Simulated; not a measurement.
# BP (F-43m): Rb_B, q = +1, part 2 of 2

Aim: the structure, spin and electronic states of Rb_B in BP (F-43m) with charge +1. The model is a cell of 54 host atoms with 1 B taken out and 1 Rb put in.

Plane-wave PAW DFT, r2SCAN; relaxation and single points of a defect supercell at fixed charge in a uniform background.

So far: Starting point; Relaxing the atoms, r2SCAN.

### 3. Single point

Level of this step: plane-wave PAW DFT, r2SCAN; single point of a charged defect supercell on the structure relaxed with r2SCAN; PAW set soft_1.

This run also reports how far each state near the gap is spread, and the spin density at the nuclei.

Contents of qp1_M1.point/input.yaml:

```yaml
crystal:
  checkpoint: "../qp1_M1.relax.run"
  host: checkpoint
total_charge: 1
basis:
  ecutwfc: 500
  xc_grid: 2
hamiltonian:
  xc: r2scan
  pseudopotentials: { kind: paw, paw: { folder: soft_1 } }
kpoints:
  mp_grid: { grid: [2, 2, 2], shift: [0.5, 0.5, 0.5] }
magnetization:
  spin_polarized: true
  initial_magnetization: 1
  spin_locking: { lock_magnetization: hard }
scf:
  occupations: { method: fixed }
  max_iter: 60
output:
  forces: true
  eigenvalues: true
  charged_corrections:
    epsilon: 9.31
    static_epsilon: 9.42
    defect_position: [0.666667, 0.333333, 0.666667]
  eigenstates: { localisation: true }
  populations: true
  efg: {}
checkpoint:
  read: "../qp1_M1.relax.run"
  write: "../qp1_M1.point.run"
  compress: false
  write_wavefunctions: false
  write_every: 100000
```

Command:

```
dft run input.yaml --threads 4 --pin off --max-ram 7536MiB --backend cpu --events-out ev --progress --plain --runs-dir out
```

Numbers of over 12 decimals in the logs are rounded to 6 here.

What it wrote:

```text
[...]
crystal.checkpoint: the structure is that of <dir>, a `relax` run, at its step 11: its result, under r2scan at a charge of 1 e; 54 atoms read, 0 with a starting moment; crystal.structure_sha256 for this input is
Rb: output.efg is read without spin–orbit coupling, which moves field gradients at and beside such atoms by some per cent and up to a factor of two; PAW files take it under magnetization.noncollinear and magnetization.spin_orbit
[...]
Crystal: 54 atoms, lattice volume = 630.129 Å³
Basis set: ecut = 500 eV, 16049 PW (Γ), exchange–correlation on 144×144×144 points (8 copies of the dense FFT grid, shifted against one another)
Bands: 165, of which v1, the nominal top of the filled ones, is band 111 counted from 1 (110 counted from 0)
Symmetry: 1 space group operations
[...]
k-points: 4 of 8 (time reversal used)
[...]
Stability of the state it starts from, as read at its close in the collinear treatment: not read, because the mixer in use, unlike msr1, does not test its closes by its own steps (another_mixer); its run was given moments
Starting moments: Σ|m| = 1 μB on 54 of 54 sites; this step starts from the density that it was given
[...]
SCF iter   1: F=—  HF=-27871.822317 eV  |F-HF|=—  |Δ(HF+E_count)|=         —  Δρ=4.33e-7 (↑4.27e-7 ↓4.33e-7)  dr2=3.94e-9  dr2_τ=2.44e-11  dr2_m=8.81e-12  M=1.000 μB ∫|m|=1.640 μB  β_m=1.20  ethr=5.66e-12  ⟨swp⟩=3.4  Hψ=3108  notcnv=0
[...]
SCF iter   2: F=-27871.822317 eV  HF=-27871.822317 eV  |F-HF|=9.20e-10  |Δ(HF+E_count)|=  7.86e-10  Δρ=3.30e-7 (↑3.27e-7 ↓3.30e-7)  dr2=2.30e-9  dr2_τ=1.36e-11  dr2_m=9.56e-13  M=1.000 μB ∫|m|=1.640 μB  ethr=1.78e-12  ⟨swp⟩=2.0  Hψ=1885  notcnv=0
SCF 1 converged in 2 iterations: F = -27871.822317 eV  dr2 = 2.30e-9
[...]
this state was not tested for a lower state beside it, because the mixer in use, unlike msr1, does not test its closes by its own steps (another_mixer; see scf.mixing.algorithm and scf.lower_state_search)
SCF converged after 2 iterations
Magnetization: 1.0000 μB (111.0000 up, 110.0000 down)
Absolute magnetization: 1.6444 μB (∫|ρ↑−ρ↓|, with the PAW one-centre terms)
[...]
Per-site moments (μB) at R_I (Å): [(0.000389154, 0.807262), (0.00385633, 0.808372), (0.000608068, 0.807204), [... 51 left out ...]
Free energy (F): -27871.822317 eV
[...]
Internal energy: -27871.822317 eV  (E = F + TS)
E sigma→0 (E₀):  -27871.822317 eV
Fermi energy:    10.270545 (↑ 10.294202, ↓ 9.950815) eV
[...]
--- Forces (eV/Å), atoms counted from 1 ---
  atom   1  B     -0.00039071     0.00065044     0.00094540
  atom   2  P     -0.00007331     0.00018806    -0.00206427
  [... 2 atoms left out ...]
  atom   5  B     -0.00542784     0.00360665     0.00057317
  [... 3 atoms left out ...]
  atom   9  B     -0.00143904    -0.00113040    -0.00013931
  [... 1 atom left out ...]
  atom  11  B      0.00511318    -0.00256675    -0.00263857
  [... 10 atoms left out ...]
  atom  22  P      0.00057637    -0.00118858     0.00192441
  [... 1 atom left out ...]
  atom  24  P     -0.00178782     0.00001803     0.00336622
  [... 3 atoms left out ...]
  atom  28  P     -0.00225980     0.00124865     0.00130574
  [... 11 atoms left out ...]
  atom  40  P      0.00728447    -0.00249907     0.00270078
  [... 2 atoms left out ...]
  atom  43  B     -0.00171198    -0.00285187     0.00321465
  [... 3 atoms left out ...]
  atom  47  Rb    -0.00323336     0.00476886     0.00025184
  [... 5 atoms left out ...]
  atom  53  B      0.00116531     0.00009515     0.00143777
  [... 1 atom left out ...]
  max |Σ_I F_I| component: 1.20e-3 eV/Å
--- PAW observables at the nuclei: V_zz in 10²¹ V/m², potentials from the cell's mean, atoms counted from 1 ---
  [... 8 lines on atoms farther from the defect left out ...]
  atom   5  B  V_zz =    +0.212293   η = 0.7785   by run symmetry: allowed
            electrostatic potential = -326.248026 V   contact ρ = 485.170999 e/Å³   contact ρ_s (e/Å³): all electrons +0.060980, valence +0.072534
  [... 6 lines on atoms farther from the defect left out ...]
  atom   9  B  V_zz =    +0.210265   η = 0.7642   by run symmetry: allowed
[...]
atom  11  B  V_zz =    +0.281102   η = 0.5705   by run symmetry: allowed
[...]
atom  22  P  V_zz =    -2.296514   η = 0.1509   by run symmetry: allowed
[...]
atom  24  P  V_zz =    -0.738495   η = 0.7323   by run symmetry: allowed
[...]
atom  28  P  V_zz =    -0.741344   η = 0.7479   by run symmetry: allowed
[...]
atom  40  P  V_zz =    +2.590047   η = 0.0654   by run symmetry: allowed
[...]
atom  43  B  V_zz =    +0.238768   η = 0.4205   by run symmetry: allowed
[...]
atom  47  Rb V_zz =    +1.771984   η = 0.0216   by run symmetry: allowed
[...]
atom  53  B  V_zz =    +0.239656   η = 0.4241   by run symmetry: allowed
[...]
--- Charged-cell corrections in eV (Makov–Payne, q = +1.000 e, ε = 9.310 of the electrons, 9.420 with the ions) ---
[...]
E_corr1          = +0.260537  (monopole, q²α_M/2εL)
  F Makov-Payne    = n/a  (the rows are of the electrons' constant alone; dft place-levels tells what screens the charge)
[...]
--- Band table (eV; the first three rows and the last of 8) ---
[...]
[... further k-points left out ...]
--- Löwdin populations: 54 sites ---
  site symbol       q [e]    m [muB]
     0      B      3.6351     0.0010
     1      P      4.2410     0.0026
  [... 2 atoms left out ...]
     4      B      3.6609     0.0403
  [... 3 atoms left out ...]
     8      B      3.6611     0.0403
  [... 1 atom left out ...]
    10      B      3.6742     0.0167
  [... 10 atoms left out ...]
    21      P      4.5316     0.1423
  [... 1 atom left out ...]
    23      P      4.5097     0.2891
  [... 3 atoms left out ...]
    27      P      4.5090     0.2864
  [... 11 atoms left out ...]
    39      P      4.4499    -0.1900
  [... 2 atoms left out ...]
    42      B      3.6743     0.0307
  [... 3 atoms left out ...]
    46     Rb      8.0686     0.0115
  [... 5 atoms left out ...]
    52      B      3.6745     0.0311
  [... 1 atom left out ...]
  spilling = 0.009403 (of n_electrons = 221.000000)
```

Wall time 55 s (4 threads of Arm Neoverse V1, shared host); peak memory 3 GiB; 3.5 min of CPU time.

From eigenstates.tsv, first k-point; energies on the run's zero. The participation number counts the atoms that a state is spread over, of 54; bands count from 0.

| spin | band | energy (eV) | occupation | participation | largest share on | share |
| --- | --- | --- | --- | --- | --- | --- |
| down | 104 | 8.370 | 1.00 | 42.1 | B29 | 0.05 |
| down | 105 | 8.397 | 1.00 | 42.1 | B41 | 0.04 |
| down | 106 | 8.563 | 1.00 | 22.3 | P40 | 0.12 |
| down | 107 | 8.957 | 1.00 | 45.8 | P24 | 0.03 |
| down | 108 | 8.970 | 1.00 | 45.9 | P48 | 0.03 |
| down | 109 | 9.938 | 1.00 | 13.3 | P22 | 0.23 |
| down | 110 | 10.247 | 0.00 | 25.5 | P40 | 0.11 |
| down | 111 | 10.402 | 0.00 | 20.2 | P24 | 0.13 |
| down | 112 | 11.449 | 0.00 | 49.0 | P40 | 0.04 |
| down | 113 | 11.469 | 0.00 | 49.4 | P24 | 0.03 |
| down | 114 | 11.630 | 0.00 | 48.8 | P14 | 0.04 |
| up | 105 | 8.364 | 1.00 | 43.6 | B29 | 0.04 |
| up | 106 | 8.403 | 1.00 | 32.9 | P24 | 0.08 |
| up | 107 | 8.894 | 1.00 | 44.4 | P24 | 0.04 |
| up | 108 | 8.939 | 1.00 | 44.3 | P40 | 0.05 |
| up | 109 | 9.691 | 1.00 | 13.3 | P22 | 0.23 |
| up | 110 | 9.969 | 1.00 | 21.3 | P24 | 0.12 |
| up | 111 | 10.263 | 0.00 | 17.3 | P40 | 0.19 |
| up | 112 | 11.441 | 0.00 | 49.1 | P40 | 0.04 |
| up | 113 | 11.442 | 0.00 | 49.6 | P24 | 0.03 |
| up | 114 | 11.600 | 0.00 | 49.2 | P14 | 0.03 |
| up | 115 | 11.807 | 0.00 | 44.4 | P48 | 0.03 |

Valence electrons by atom (Löwdin), nearest atoms first, with the excess over far atoms of the same element, which can also hold differences between inequivalent host sites (the log counts sites from 0):

```
atom  distance from the centre (Å)  electrons  excess
Rb47                          0.09      8.069       -
 P40                          2.59      4.450   0.195
 P24                          2.63      4.510   0.255
 P28                          2.63      4.509   0.254
 P22                          2.73      4.532   0.276
 B11                          3.22      3.674   0.043
  B9                          3.23      3.661   0.030
  B5                          3.23      3.661   0.029
```

The largest moments in the atoms' spheres: P24 0.09, P28 0.09, P40 -0.06, P22 0.04, B41 0.03, B45 0.03 μB.

Contact couplings A = (2/3) μ0 ge μB gN μN ρs / (2S h), for each element's most abundant magnetic isotope:

| atom | isotope | distance from the centre (Å) | contact spin density (e/Å³) | A (MHz) |
| --- | --- | --- | --- | --- |
| P28 | 31P | 2.63 | 1.18 | 317.2 |
| P24 | 31P | 2.63 | 1.18 | 316.8 |
| P40 | 31P | 2.59 | -0.730 | -196.0 |
| P22 | 31P | 2.73 | 0.708 | 189.9 |
| P32 | 31P | 4.94 | 0.294 | 78.9 |
| P20 | 31P | 4.94 | 0.182 | 48.7 |
| P34 | 31P | 4.94 | 0.181 | 48.6 |
| P4 | 31P | 4.94 | 0.163 | 43.6 |
| P2 | 31P | 4.94 | 0.151 | 40.4 |
| P16 | 31P | 4.94 | 0.149 | 39.9 |

From the caveats of place-levels on the r2SCAN run of this state at a 2×2×2 shifted mesh, each cut to its opening words:

- charge +1 (1 μB): it parts from the run at its places by a charge that spreads by about 1.7 Å along one vector (1.4 Å or more is wide), by its potential at epsilon 9.31, taken [...]
- charge +1 (1 μB): its alignment with the host at atomic sites is doubtful: the mean over the far sites moves by -0.1599 eV from their farther parts to their nearer, more than [...]
- charge +1 (1 μB): filled levels lie above empty ones at the fixed electron count
- charge +1 (1 μB): flagged: stability check not made

### 4. Outcome

```json
{"charge": "+1", "total moment": "1.00 μB, locked in the input", "energy gained in the first finished relaxation of this state as set up": "17.60 eV, from the randomly displaced start", "largest displacement from the ideal sites": "0.76 Å", "neighbours of Rb47": "P 2.64, P 2.64, P 2.65, P 2.66, B 3.17, B 3.17, B 3.18, B 3.22, B 3.23, B 3.23 Å", "move of Rb47 off its site": "0.09 Å", "states at the filling edge": "highest filled above lowest empty"}
```

**Reading.** At charge +1 the cell relaxes by 17.60 eV from its start (a figure that depends in part on that start) in its first finished relaxation; after the last one (r2SCAN) atoms stand up to 0.76 Å from the ideal sites. place-levels (r2SCAN) holds charge +1 at 1 μB (lowest) and 3 μB (0.20 eV over the lowest), and puts (+1/0) at 0.60 eV above the valence top, with a gap of 1.41 eV. The energy fell by 17.598 eV from the randomly displaced start; against the sites as typed, P22 ends farthest off, by 0.76 Å, once the mean shift is taken out. Against a neutral run at the same places, place-levels reads the difference in charge as wide (1.68 Å where it is widest against the cell, wide from 1.36 Å); the carrier so read can be that of either run. Under r2SCAN at a 2×2×2 shifted mesh, the highest filled level lies above the lowest empty one, over k-points or spin channels, which fixed occupations don't describe. Under r2SCAN the spin or a carrier reads as spread out; as far as it is, those hyperfine couplings shrink as the cell grows and aren't those of a centre alone. Keep in mind: r2SCAN makes the gap too small and tends to spread out bound carriers.

[Logs are printed without paths, hosts, clocks, repeated set-up lines and the standing remarks that a program may print on its own settings, such as how far it seeks lower states.]

[Hosts, paths, dates, database ids (printed as entryN), source tags and the programs' standing remarks are cut or masked in the printed files.]

[A defect's name tells the site on which it was built; relaxed atoms can leave that site.]

[For some hosts the program warned that the k-mesh of the response run may be too coarse for force constants and the static dielectric constant; such warnings are not shown here.]
